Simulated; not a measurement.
**H_i (bond centre, by O) (0) in a 64-atom cell of LiLaO2 (P2_1/c)**

Aim: the structure, spin and electronic states of H_i (bond centre, by O) in LiLaO2 (P2_1/c) with charge 0. The model is a cell of 64 host atoms with 1 H put in.

Program: an electronic-structure code. Level of theory: plane-wave PAW DFT, PBEsol; relaxation and single points of a defect supercell. Results are calculated unless marked as measured.

### Step 1. Set-up

The cell holds 65 atoms: 16 Li, 16 La, 32 O and 1 H. Its edges and angles: a = 10.981 Å, b = 9.563 Å, c = 10.981 Å, α = 111.2°, β = 111.8°, γ = 111.1°. It derives from LiLaO2 (space group P2_1/c). Nearest the centre at fractional (0.382, 0.327, 0.442): H65 at 0.00 Å, Li1 at 0.95 Å, O57 at 0.96 Å, O61 at 2.49 Å, La17 at 2.55 Å, O33 at 2.57 Å, La25 at 2.74 Å, Li12 at 2.78 Å.

Known beforehand: the electronic dielectric constant, (4.50, 4.58, 4.51), and the static one, principal values (19.87, 20.07, 24.42), from a response run on this crystal (DFPT, PBEsol) at that run's own cell.

The cell's shortest repeat is 9.6 Å.

The run is spin-polarised, with the moment locked to 1 μB.

### Step 2. Relaxing the atoms, PBEsol

Each atom starts 0.05 Å or so off its site in a random direction. Forces are taken at one point at (¼, ¼, ¼). The electron count is odd, so at least one spin is unpaired; this run locks the moment at 1 μB.

q0_M1.relax/input.yaml reads:

```yaml
crystal:
  lattice:
    - [-7.10172383, 6.15869257, 5.67639954]
    - [4.55785073, -6.15869257, 5.72242795]
    - [7.10172383, 6.15869257, -5.67639954]
  atoms:
    - { symbol: Li, position: [0.33570452, 0.3238903, 0.34722589] }
    - { symbol: Li, position: [0.33570452, 0.8238903, 0.84722589] }
    - { symbol: Li, position: [0.83570452, 0.3238903, 0.84722589] }
    - { symbol: Li, position: [0.83570452, 0.8238903, 0.34722589] }
    - { symbol: Li, position: [0.02333559, 0.4261097, 0.26181421] }
    - { symbol: Li, position: [0.02333559, 0.9261097, 0.76181421] }
    - { symbol: Li, position: [0.52333559, 0.4261097, 0.76181421] }
    - { symbol: Li, position: [0.52333559, 0.9261097, 0.26181421] }
    - { symbol: Li, position: [0.16429548, 0.1761097, 0.65277411] }
    - { symbol: Li, position: [0.16429548, 0.6761097, 0.15277411] }
    - { symbol: Li, position: [0.66429548, 0.1761097, 0.15277411] }
    - { symbol: Li, position: [0.66429548, 0.6761097, 0.65277411] }
    - { symbol: Li, position: [0.47666441, 0.0738903, 0.73818579] }
    - { symbol: Li, position: [0.47666441, 0.5738903, 0.23818579] }
    - { symbol: Li, position: [0.97666441, 0.0738903, 0.23818579] }
    - { symbol: Li, position: [0.97666441, 0.5738903, 0.73818579] }
    - { symbol: La, position: [0.31346854, 0.49787746, 0.61403179] }
    - { symbol: La, position: [0.31346854, 0.99787746, 0.11403179] }
    - { symbol: La, position: [0.81346854, 0.49787746, 0.11403179] }
    - { symbol: La, position: [0.81346854, 0.99787746, 0.61403179] }
    - { symbol: La, position: [0.11615433, 0.25212254, 0.06559107] }
    - { symbol: La, position: [0.11615433, 0.75212254, 0.56559107] }
    - { symbol: La, position: [0.61615433, 0.25212254, 0.56559107] }
    - { symbol: La, position: [0.61615433, 0.75212254, 0.06559107] }
    - { symbol: La, position: [0.18653146, 0.00212254, 0.38596821] }
    - { symbol: La, position: [0.18653146, 0.50212254, 0.88596821] }
    - { symbol: La, position: [0.68653146, 0.00212254, 0.88596821] }
    - { symbol: La, position: [0.68653146, 0.50212254, 0.38596821] }
    - { symbol: La, position: [0.38384567, 0.24787746, 0.93440893] }
    - { symbol: La, position: [0.38384567, 0.74787746, 0.43440893] }
    - { symbol: La, position: [0.88384567, 0.24787746, 0.43440893] }
    - { symbol: La, position: [0.88384567, 0.74787746, 0.93440893] }
    - { symbol: O, position: [0.12729314, 0.05250471, 0.16469353] }
    - { symbol: O, position: [0.12729314, 0.55250471, 0.66469353] }
    - { symbol: O, position: [0.62729314, 0.05250471, 0.66469353] }
    - { symbol: O, position: [0.62729314, 0.55250471, 0.16469353] }
    - { symbol: O, position: [0.11218881, 0.19749529, 0.82478842] }
    - { symbol: O, position: [0.11218881, 0.69749529, 0.32478842] }
    - { symbol: O, position: [0.61218881, 0.19749529, 0.32478842] }
    - { symbol: O, position: [0.61218881, 0.69749529, 0.82478842] }
    - { symbol: O, position: [0.37270686, 0.44749529, 0.83530647] }
    - { symbol: O, position: [0.37270686, 0.94749529, 0.33530647] }
    - { symbol: O, position: [0.87270686, 0.44749529, 0.33530647] }
    - { symbol: O, position: [0.87270686, 0.94749529, 0.83530647] }
    - { symbol: O, position: [0.38781119, 0.30250471, 0.17521158] }
    - { symbol: O, position: [0.38781119, 0.80250471, 0.67521158] }
    - { symbol: O, position: [0.88781119, 0.30250471, 0.67521158] }
    - { symbol: O, position: [0.88781119, 0.80250471, 0.17521158] }
    - { symbol: O, position: [0.08328271, 0.18499896, 0.47130777] }
    - { symbol: O, position: [0.08328271, 0.68499896, 0.97130777] }
    - { symbol: O, position: [0.58328271, 0.18499896, 0.97130777] }
    - { symbol: O, position: [0.58328271, 0.68499896, 0.47130777] }
    - { symbol: O, position: [0.28630881, 0.06500104, 0.64828375] }
    - { symbol: O, position: [0.28630881, 0.56500104, 0.14828375] }
    - { symbol: O, position: [0.78630881, 0.06500104, 0.14828375] }
    - { symbol: O, position: [0.78630881, 0.56500104, 0.64828375] }
    - { symbol: O, position: [0.41671729, 0.31500104, 0.52869223] }
    - { symbol: O, position: [0.41671729, 0.81500104, 0.02869223] }
    - { symbol: O, position: [0.91671729, 0.31500104, 0.02869223] }
    - { symbol: O, position: [0.91671729, 0.81500104, 0.52869223] }
    - { symbol: O, position: [0.21369119, 0.43499896, 0.35171625] }
    - { symbol: O, position: [0.21369119, 0.93499896, 0.85171625] }
    - { symbol: O, position: [0.71369119, 0.43499896, 0.85171625] }
    - { symbol: O, position: [0.71369119, 0.93499896, 0.35171625] }
  supercell: [1, 1, 1]
  defects:
    - { interstitial: { symbol: H, position: [0.382164, 0.327148, 0.441644] } }
basis:
  ecutwfc: 420
  xc_grid: 2
hamiltonian:
  xc: pbesol
kpoints:
  mp_grid: { grid: [1, 1, 1], shift: [0.25, 0.25, 0.25] }
magnetization:
  spin_polarized: true
  initial_magnetization: 1
  spin_locking: { lock_magnetization: hard }
scf:
  occupations: { method: fixed }
  max_iter: 60
output:
  forces: true
  charged_corrections:
    epsilon: [4.5, 4.58, 4.51]
    static_epsilon: [[20.94, 0.0, 1.74], [0.0, 19.87, 0.0], [1.74, 0.0, 23.55]]
relax:
  f_tol: 0.02
  max_steps: 80
  random_displacement: { amplitude: 0.05, seed: 4965 }
checkpoint:
  write: "../q0_M1.relax.run"
  compress: false
  write_wavefunctions: true
  write_every: 100000
```

Launch:

```sh
> dft run input.yaml --threads 4 --pin off --max-ram 7536MiB --backend cpu --events-out ev --progress --plain --runs-dir out
```

Numbers of over 12 decimals in the logs are rounded to 6 here.

Output:

```text
[... repeated set-up lines and file paths are left out, and long positions are rounded to six places ...]
Engine: dft, aarch64-unknown-linux-gnu
Pseudopotentials: kind: paw
Pseudopotential: Li, paw, valence charge 3, recommended cutoff 420 eV (normal), Li.paw
Pseudopotential: La, paw, valence charge 11, recommended cutoff 420 eV (normal), La.paw
Pseudopotential: O, paw, valence charge 6, recommended cutoff 420 eV (normal), O.paw
Pseudopotential: H, paw, valence charge 1, recommended cutoff 420 eV (normal), H.paw
Functional definition: PBEsol
  exchange = pbesol_x
  correlation = pbesol_c
Crystal: 65 atoms, lattice volume = 819.245 Å³
Basis set: ecut = 420 eV, 16015 PW (Γ), exchange–correlation on 150×128×150 points (8 copies of the dense FFT grid, shifted against one another)
Bands: 274, of which v1, the nominal top of the filled ones, is band 209 counted from 1 (208 counted from 0)
Symmetry: 1 space group operations
k-points: 1
Non-local potential: Li, projectors of the file, l = 0: 3, l = 1: 2, l = 2: 1
Non-local potential: La, projectors of the file, l = 0: 3, l = 1: 2, l = 2: 2, l = 3: 3
Non-local potential: O, projectors of the file, l = 0: 2, l = 1: 2, l = 2: 1
Non-local potential: H, projectors of the file, l = 0: 2, l = 1: 1
PAW form: soft (Blöchl's): semilocal exchange-correlation on the pseudo side does not see the compensation charge
PAW frozen core: La, regenerated for the run's functional, and the local potential with it (the file was generated under x = pbe(κ = 0.804, μ = 0.219515), c = pbe(β = 0.066725))
PAW frozen core: O, regenerated for the run's functional, and the local potential with it (the file was generated under x = pbe(κ = 0.804, μ = 0.219515), c = pbe(β = 0.066725))
PAW one-centre angular grid: Li, 110 points (default); XC on 64 Gauss nodes
PAW one-centre angular grid: La, 590 points (default); XC on 64 Gauss nodes
PAW one-centre angular grid: O, 110 points (default); XC on 64 Gauss nodes
PAW one-centre angular grid: H, 110 points (default); XC on 64 Gauss nodes
Initial density: superposition of atomic densities (chi_scale 0.1, normalization cell, long waves kept (reshape's long-wave potential 0.04 eV rms))
Starting moments: Σ|m| = 1 μB on 65 of 65 sites
Initial wavefunctions: pseudopotential atomic-orbital guess
Functional: x = pbesol(κ = 0.804, μ = 0.123457), c = pbesol(β = 0.046)
SCF iter   1: F=—  HF=-119892.286492 eV  |F-HF|=—  |Δ(HF+E_count)|=         —  Δρ=3.50e-2 (↑3.50e-2 ↓3.31e-2)  dr2=3.87e1  dr2_m=7.56e-2  M=1.000 μB ∫|m|=1.028 μB  β_m=0.30  ethr=3.10e-3  ⟨swp⟩=5.0  Hψ=1748  notcnv=0  defer=78
preconditioner: auto → Resta (q_TF=auto, 2.438 Å⁻¹)  ε∞=5.8  [insulator: Δε(μ)=0.084 eV  Ē_g=11.104 eV  n_scr=202 (ndim 8)  ℏωp=24.4 eV  f_vac=0.000  ε∞_Penn≈5.8]
spin=Collinear: Resta preconditioning applied to the charge; magnetization (m = ρ↑ − ρ↓) channel mixes plain (no charge-response kernel on spin).
SCF iter   2: F=—  HF=-119886.237961 eV  |F-HF|=—  |Δ(HF+E_count)|=    6.05e0  Δρ=1.53e-2 (↑1.51e-2 ↓1.53e-2)  dr2=9.53e0  dr2_m=1.57e-2  M=1.000 μB ∫|m|=1.014 μB  β_m=0.39  ethr=3.10e-3  ⟨swp⟩=5.0  Hψ=987  notcnv=0  defer=114
SCF iter   3: F=—  HF=-119885.354731 eV  |F-HF|=—  |Δ(HF+E_count)|=   8.83e-1  Δρ=9.02e-3 (↑8.75e-3 ↓9.02e-3)  dr2=3.49e0  dr2_m=6.69e-3  M=1.000 μB ∫|m|=1.017 μB  β_m=0.63  ethr=2.28e-3  ⟨swp⟩=5.0  Hψ=825  notcnv=0  defer=115
SCF iter   4: F=—  HF=-119885.051034 eV  |F-HF|=—  |Δ(HF+E_count)|=   3.04e-1  Δρ=2.11e-3 (↑2.11e-3 ↓1.93e-3)  dr2=1.64e-1  dr2_m=2.01e-3  M=1.000 μB ∫|m|=1.050 μB  β_m=0.69  ethr=8.36e-4  ⟨swp⟩=6.0  Hψ=852  notcnv=0  defer=126
SCF iter   5: F=—  HF=-119885.069176 eV  |F-HF|=—  |Δ(HF+E_count)|=   1.81e-2  Δρ=1.17e-3 (↑1.17e-3 ↓1.02e-3)  dr2=4.29e-2  dr2_m=4.39e-4  M=1.000 μB ∫|m|=1.055 μB  β_m=0.75  ethr=3.94e-5  ⟨swp⟩=5.0  Hψ=1129  notcnv=0  defer=127
SCF iter   6: F=—  HF=-119885.075488 eV  |F-HF|=—  |Δ(HF+E_count)|=   6.31e-3  Δρ=5.93e-4 (↑5.93e-4 ↓5.76e-4)  dr2=1.01e-2  dr2_m=5.73e-5  M=1.000 μB ∫|m|=1.055 μB  β_m=0.69  ethr=1.03e-5  ⟨swp⟩=5.0  Hψ=995  notcnv=0  defer=127
SCF iter   7: F=—  HF=-119885.074961 eV  |F-HF|=—  |Δ(HF+E_count)|=   5.27e-4  Δρ=1.96e-4 (↑1.96e-4 ↓1.86e-4)  dr2=1.22e-3  dr2_m=2.76e-5  M=1.000 μB ∫|m|=1.056 μB  β_m=0.77  ethr=2.41e-6  ⟨swp⟩=3.0  Hψ=809  notcnv=0  defer=127
SCF iter   8: F=—  HF=-119885.075338 eV  |F-HF|=—  |Δ(HF+E_count)|=   3.77e-4  Δρ=1.11e-4 (↑1.11e-4 ↓1.08e-4)  dr2=3.71e-4  dr2_m=2.80e-6  M=1.000 μB ∫|m|=1.056 μB  β_m=0.72  ethr=2.93e-7  ⟨swp⟩=3.0  Hψ=1003  notcnv=0  defer=127
SCF iter   9: F=—  HF=-119885.075326 eV  |F-HF|=—  |Δ(HF+E_count)|=   1.26e-5  Δρ=4.25e-5 (↑4.25e-5 ↓2.67e-5)  dr2=5.23e-5  dr2_m=2.05e-6  M=1.000 μB ∫|m|=1.056 μB  β_m=0.82  ethr=8.89e-8  ⟨swp⟩=3.0  Hψ=885  notcnv=0  defer=127
SCF iter  10: F=—  HF=-119885.075330 eV  |F-HF|=—  |Δ(HF+E_count)|=   4.01e-6  Δρ=1.33e-5 (↑1.33e-5 ↓1.20e-5)  dr2=6.20e-6  dr2_m=1.09e-7  M=1.000 μB ∫|m|=1.056 μB  β_m=0.82  ethr=2.40e-9  ⟨swp⟩=5.5  Hψ=1780  notcnv=0
SCF iter  11: F=—  HF=-119885.075330 eV  |F-HF|=—  |Δ(HF+E_count)|=   3.70e-7  Δρ=9.64e-6 (↑9.64e-6 ↓9.33e-6)  dr2=2.56e-6  dr2_m=4.51e-8  M=1.000 μB ∫|m|=1.056 μB  β_m=0.73  ethr=1.49e-9  ⟨swp⟩=4.0  Hψ=1345  notcnv=0
SCF iter  12: F=-119885.075329 eV  HF=-119885.075330 eV  |F-HF|=2.13e-7  |Δ(HF+E_count)|=   2.16e-7  Δρ=3.82e-6 (↑3.82e-6 ↓3.25e-6)  dr2=4.08e-7  dr2_m=1.43e-8  M=1.000 μB ∫|m|=1.056 μB  ethr=6.13e-10  ⟨swp⟩=3.5  Hψ=1161  notcnv=0
SCF 1 converged in 12 iterations: F = -119885.075329 eV  dr2 = 4.08e-7
  greatest PAW one-centre occupation: 1.000 electrons in one spin orbital (limit 2), on the Li atom at site 15 (counted from 0), in its partial waves of l = 0
relax step   1: F+E_penalty+E_count = -119885.07532948 eV  Δ(F+E_penalty+E_count) = +0.000e0 eV  max|allowed force component| = 1.307e1 eV/Å  Δτ_max = 0.0000 Å  (12 SCF iters, dr2 threshold 1.00e-5 eV, accepted)
[... the SCF cycles and remarks between the steps are left out from here to the last step ...]
relax step   2: F+E_penalty+E_count = -119887.47405954 eV  Δ(F+E_penalty+E_count) = -2.399e0 eV  max|allowed force component| = 6.889e0 eV/Å  Δτ_max = 0.1988 Å  (7 SCF iters, dr2 threshold 1.00e-4 eV, accepted)
relax step   3: F+E_penalty+E_count = -119888.62088403 eV  Δ(F+E_penalty+E_count) = -1.147e0 eV  max|allowed force component| = 3.976e0 eV/Å  Δτ_max = 0.2000 Å  (7 SCF iters, dr2 threshold 1.00e-4 eV, accepted)
relax step   4: F+E_penalty+E_count = -119889.62308638 eV  Δ(F+E_penalty+E_count) = -1.002e0 eV  max|allowed force component| = 1.531e0 eV/Å  Δτ_max = 0.1878 Å  (6 SCF iters, dr2 threshold 1.00e-4 eV, accepted)
relax step   5: F+E_penalty+E_count = -119890.05171835 eV  Δ(F+E_penalty+E_count) = -4.286e-1 eV  max|allowed force component| = 3.935e-1 eV/Å  Δτ_max = 0.1970 Å  (7 SCF iters, dr2 threshold 1.00e-4 eV, accepted)
relax step   6: F+E_penalty+E_count = -119890.17161417 eV  Δ(F+E_penalty+E_count) = -1.199e-1 eV  max|allowed force component| = 5.161e-1 eV/Å  Δτ_max = 0.2000 Å  (8 SCF iters, dr2 threshold 1.02e-5 eV, accepted)
relax step   7: F+E_penalty+E_count = -119890.21452896 eV  Δ(F+E_penalty+E_count) = -4.291e-2 eV  max|allowed force component| = 4.177e-1 eV/Å  Δτ_max = 0.1953 Å  (7 SCF iters, dr2 threshold 1.76e-5 eV, accepted)
relax step   8: F+E_penalty+E_count = -119890.21595969 eV  Δ(F+E_penalty+E_count) = -1.431e-3 eV  max|allowed force component| = 2.975e-1 eV/Å  Δτ_max = 0.2000 Å  (7 SCF iters, dr2 threshold 1.00e-4 eV, accepted)
relax step   9: F+E_penalty+E_count = -119890.26595868 eV  Δ(F+E_penalty+E_count) = -5.000e-2 eV  max|allowed force component| = 2.190e-1 eV/Å  Δτ_max = 0.2000 Å  (6 SCF iters, dr2 threshold 4.49e-5 eV, accepted)
relax step  10: F+E_penalty+E_count = -119890.27895686 eV  Δ(F+E_penalty+E_count) = -1.300e-2 eV  max|allowed force component| = 3.556e-1 eV/Å  Δτ_max = 0.1564 Å  (7 SCF iters, dr2 threshold 2.43e-5 eV, accepted)
relax step  11: F+E_penalty+E_count = -119890.30159371 eV  Δ(F+E_penalty+E_count) = -2.264e-2 eV  max|allowed force component| = 1.248e-1 eV/Å  Δτ_max = 0.0950 Å  (5 SCF iters, dr2 threshold 6.85e-5 eV, accepted)
relax step  12: F+E_penalty+E_count = -119890.30447632 eV  Δ(F+E_penalty+E_count) = -2.883e-3 eV  max|allowed force component| = 3.662e-2 eV/Å  Δτ_max = 0.0252 Å  (6 SCF iters, dr2 threshold 1.92e-6 eV, accepted)
relax step  13: F+E_penalty+E_count = -119890.30564128 eV  Δ(F+E_penalty+E_count) = -1.165e-3 eV  max|allowed force component| = 2.118e-2 eV/Å  Δτ_max = 0.0219 Å  (7 SCF iters, accepted)
SCF iter   1: F=—  HF=-119890.305822 eV  |F-HF|=—  |Δ(HF+E_count)|=         —  Δρ=1.31e-4 (↑9.40e-5 ↓1.31e-4)  dr2=1.64e-4  dr2_m=1.26e-5  M=1.000 μB ∫|m|=1.038 μB  β_m=0.30  ethr=7.89e-7  ⟨swp⟩=5.0  Hψ=1230  notcnv=0  defer=127
SCF iter   2: F=—  HF=-119890.305812 eV  |F-HF|=—  |Δ(HF+E_count)|=   9.55e-6  Δρ=9.29e-5 (↑6.71e-5 ↓9.29e-5)  dr2=8.15e-5  dr2_m=6.81e-6  M=1.000 μB ∫|m|=1.038 μB  β_m=0.64  ethr=3.94e-8  ⟨swp⟩=2.0  Hψ=823  notcnv=0  defer=116
SCF iter   3: F=—  HF=-119890.305882 eV  |F-HF|=—  |Δ(HF+E_count)|=   6.96e-5  Δρ=2.07e-5 (↑2.07e-5 ↓2.06e-5)  dr2=1.29e-5  dr2_m=1.14e-7  M=1.000 μB ∫|m|=1.038 μB  β_m=0.57  ethr=1.95e-8  ⟨swp⟩=2.5  Hψ=851  notcnv=0  defer=115
SCF iter   4: F=—  HF=-119890.305880 eV  |F-HF|=—  |Δ(HF+E_count)|=   2.12e-6  Δρ=5.64e-6 (↑5.14e-6 ↓5.64e-6)  dr2=9.09e-7  dr2_m=1.17e-8  M=1.000 μB ∫|m|=1.038 μB  β_m=0.79  ethr=3.09e-9  ⟨swp⟩=2.5  Hψ=787  notcnv=0  defer=115
SCF iter   5: F=—  HF=-119890.305880 eV  |F-HF|=—  |Δ(HF+E_count)|=   5.98e-8  Δρ=2.27e-6 (↑2.10e-6 ↓2.27e-6)  dr2=1.38e-7  dr2_m=9.30e-10  M=1.000 μB ∫|m|=1.038 μB  β_m=0.76  ethr=2.18e-10  ⟨swp⟩=2.5  Hψ=851  notcnv=0  defer=115
iter 6 did not close the SCF: its close was put off for a magnetic moment that had not settled (scf_convergence_deferred on its scf_iter line)
SCF iter   6: F=-119890.305880 eV  HF=-119890.305880 eV  |F-HF|=1.81e-8  |Δ(HF+E_count)|=   1.78e-9  Δρ=1.16e-6 (↑1.16e-6 ↓1.02e-6)  dr2=3.13e-8  dr2_m=6.54e-10  M=1.000 μB ∫|m|=1.038 μB  β_m=0.69  ethr=2.40e-11  ⟨swp⟩=4.5  Hψ=1743  notcnv=0
SCF iter   7: F=-119890.305880 eV  HF=-119890.305880 eV  |F-HF|=4.22e-10  |Δ(HF+E_count)|=  8.59e-10  Δρ=2.74e-7 (↑2.74e-7 ↓2.29e-7)  dr2=1.80e-9  dr2_m=1.16e-10  M=1.000 μB ∫|m|=1.038 μB  ethr=7.51e-12  ⟨swp⟩=1.0  Hψ=1439  notcnv=0
SCF 14 converged in 7 iterations: F = -119890.305880 eV  dr2 = 1.80e-9
relax step  14: F+E_penalty+E_count = -119890.30587979 eV  Δ(F+E_penalty+E_count) = -2.385e-4 eV  max|allowed force component| = 1.862e-2 eV/Å  Δτ_max = 0.0102 Å  (7 SCF iters, accepted)
NSCF: frozen V_eff on 1 k-points
the band table was solved once a step of the walk had ended and its energy, with any forces and stress, was formed, with the checks that follow a solve (2761 applications of the Hamiltonian). They found nothing against the state; [...]
SCF converged after 7 iterations
Stability checked in part: among states of this total moment the steps that led to this state did not find it unstable. No probe was made; neither looks for a lower state of another moment (fixed_total_moment; see scf.lower_state_search)
Magnetization: 1.0000 μB (209.0000 up, 208.0000 down)
Absolute magnetization: 1.0415 μB (∫|ρ↑−ρ↓|, with the PAW one-centre terms)
Spin contamination: 0.0017 ħ² per cell (⟨S²⟩ above its minimum at these occupations)
Per-site moments (μB) at R_I (Å): [(0.00964418, 0.733547), (1.102260286253426e-5, 0.786381), (0.0002245, 0.775344), [... 62 left out ...]
Free energy (F): -119890.305880 eV
Harris-Foulkes:  -119890.305880 eV  (|F-HF|=4.22e-10)
Internal energy: -119890.305880 eV  (E = F + TS)
E sigma→0 (E₀):  -119890.305880 eV
Fermi energy:    11.700007 (↑ 11.700007, ↓ 8.577766) eV
--- Per-component energies (eV) ---
  E_band       = -1259.513243
  E_kinetic    = 9092.109493
  E_local      = -16076.378393  (includes V_loc(G=0)·N_el)
  E_nonlocal   = 2587.943872
  E_hartree    = 5579.805681
  E_xc         = -4770.680722
  E_vxc        = -5641.607800  (∫ρ·V_xc dr)
  E_paw        = -90457.480930  (= ΣΔE_a)
  E_vpaw       = -2381.267812  (= ΣTr[D̂ρ^β])
  E_aug_tail   = 0.076315  (compensation charges beyond the density's cutoff)
  E_ewald      = -25849.542562
  E_core_change = 3.841364  (= ΣΔE_core)
  E_smearing   = -0.000000  (= −TS)
  E_closure    = 0.000000  (closes the sum)
  Σ components = -119890.305880   (vs F -119890.305880, Δ=0.00e0)
--- Forces (eV/Å), atoms counted from 1 ---
  atom   1  Li     0.00992708     0.01510261    -0.01209480
  atom   2  Li    -0.00187007    -0.00064511     0.00284557
  [... 4 atoms left out ...]
  atom   7  Li    -0.00297877    -0.00055297     0.00149695
  [... 4 atoms left out ...]
  atom  12  Li     0.00051484    -0.00380691    -0.00141105
  [... 4 atoms left out ...]
  atom  17  La    -0.00361317     0.00175562     0.00740000
  [... 7 atoms left out ...]
  atom  25  La     0.00359078     0.00656532    -0.00205558
  [... 7 atoms left out ...]
  atom  33  O     -0.00065819    -0.00239051    -0.00295940
  [... 11 atoms left out ...]
  atom  45  O     -0.00109049    -0.00199808     0.00271117
  [... 11 atoms left out ...]
  atom  57  O      0.01146471     0.00092345    -0.01203565
  [... 3 atoms left out ...]
  atom  61  O     -0.00043101    -0.00314765     0.00672955
  [... 3 atoms left out ...]
  atom  65  H     -0.00835992    -0.00474155     0.01861785
  max |Σ_I F_I| component: 6.11e-6 eV/Å
--- Band table (eV) ---
  k-point 0 ↑: bands = ["-34.1518", "-33.9626", "-33.9461", "-33.9413", [... 266 left out ...] "14.0998", "14.1075", "14.1162", "14.1234"]
  k-point 0 ↓: bands = ["-34.1266", "-33.9623", "-33.9437", "-33.9407", [... 266 left out ...] "14.1092", "14.1137", "14.1248", "14.1324"]
--- Relaxed structure (14 steps of the walk, 14 accepted, 0 SCFs on fresh bases) ---
  F+E_penalty+E_count = -119890.30587979 eV   max|allowed force component| = 1.862e-2 eV/Å
  atoms:
    - { symbol: Li, position: [0.317908, 0.315249, 0.329455] }
    - { symbol: Li, position: [0.338266, 0.834108, 0.851095] }
    [... 4 atoms left out ...]
    - { symbol: Li, position: [0.524164, 0.429634, 0.767989] }
    [... 4 atoms left out ...]
    - { symbol: Li, position: [0.672107, 0.686618, 0.655327] }
    [... 4 atoms left out ...]
    - { symbol: La, position: [0.310055, 0.505826, 0.617858] }
    [... 7 atoms left out ...]
    - { symbol: La, position: [0.177313, -0.008154, 0.380904] }
    [... 7 atoms left out ...]
    - { symbol: O, position: [0.126567, 0.054325, 0.167030] }
    [... 11 atoms left out ...]
    - { symbol: O, position: [0.376126, 0.300008, 0.163060] }
    [... 11 atoms left out ...]
    - { symbol: O, position: [0.410768, 0.317736, 0.540215] }
    [... 3 atoms left out ...]
    - { symbol: O, position: [0.211138, 0.434822, 0.351596] }
    [... 3 atoms left out ...]
    - { symbol: H, position: [0.479847, 0.367049, 0.501073] }
```

Run time: 6.1 min. Hardware: 4 threads of Arm Neoverse V1, shared host; peak memory 2.6 GiB; 24 min of CPU time.

(Continued in part 2 of 2.)

[Logs are printed without paths, hosts, clocks, repeated set-up lines and the standing remarks that a program may print on its own settings, such as how far it seeks lower states.]

[Hosts, paths, dates, database ids (printed as entryN), source tags and the programs' standing remarks are cut or masked in the printed files.]

[A defect's name tells the site on which it was built; relaxed atoms can leave that site.]

[For some hosts the program warned that the k-mesh of the response run may be too coarse for force constants and the static dielectric constant; such warnings are not shown here.]
